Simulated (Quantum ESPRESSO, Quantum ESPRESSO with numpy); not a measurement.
```xyz
2
Lattice="0.000 3.236 3.236 3.236 0.000 3.236 3.236 3.236 0.000" Properties=species:S:1:pos:R:3 pbc="T T T" subject="AgI: band edges, effective masses and transport" method="DFT PBE, scalar-relativistic, plane waves, PseudoDojo norm-conserving pseudopotentials, table sr-pbe-0.4.1-standard" program="Quantum ESPRESSO 7.5 and Quantum ESPRESSO with numpy post-processing" settings_of_one_run="cutoff 82 Ry, 8×8×8 k-mesh, fixed occupations, 21 bands" cost="4 runs, 90 s in all on 4 MPI ranks of Arm Neoverse V2, shared host (the runs of this entry)" notes="The database entry behind the starting cell differs from later determinations by our own check (about 0.3 % short). The valence top is 3-fold degenerate, so holes have several branches whose masses depend on direction. Spin–orbit coupling, left out here, would split a branch off, which lowers the hole density of states and the p-type Seebeck coefficient. Semilocal functionals usually give gaps that are too small, and light masses that are too light along with them. Spin–orbit coupling is left out, which can shift and split bands of the heavier elements." gap="1.339 eV, direct" valence_band_maximum="Γ" conduction_band_minimum="Γ" electron_masses_m="0.167, 0.167, 0.167" hole_masses_along_100_from_the_top_branch_down_m="0.706, 0.706, 0.205" hole_masses_along_111_from_the_top_branch_down_m="1.4, 1.4, 0.159" seebeck_coefficient_at_300_k_n_type_1e19_cm_minus3_x_y_z="-106, -106, -106 µV/K" seebeck_coefficient_at_300_k_p_type_1e19_cm_minus3_x_y_z="395, 395, 395 µV/K"
Ag    0.000    0.000    0.000
I     4.855    4.855    4.855
```

[Launcher and loader lines and one remark on files are left out of these logs.]

[Logs are printed without paths, hosts, clocks, repeated set-up lines and the standing remarks that a program may print on its own settings, such as how far it seeks lower states.]

[Hosts, paths, dates, database ids (printed as entryN), source tags and the programs' standing remarks are cut or masked in the printed files.]
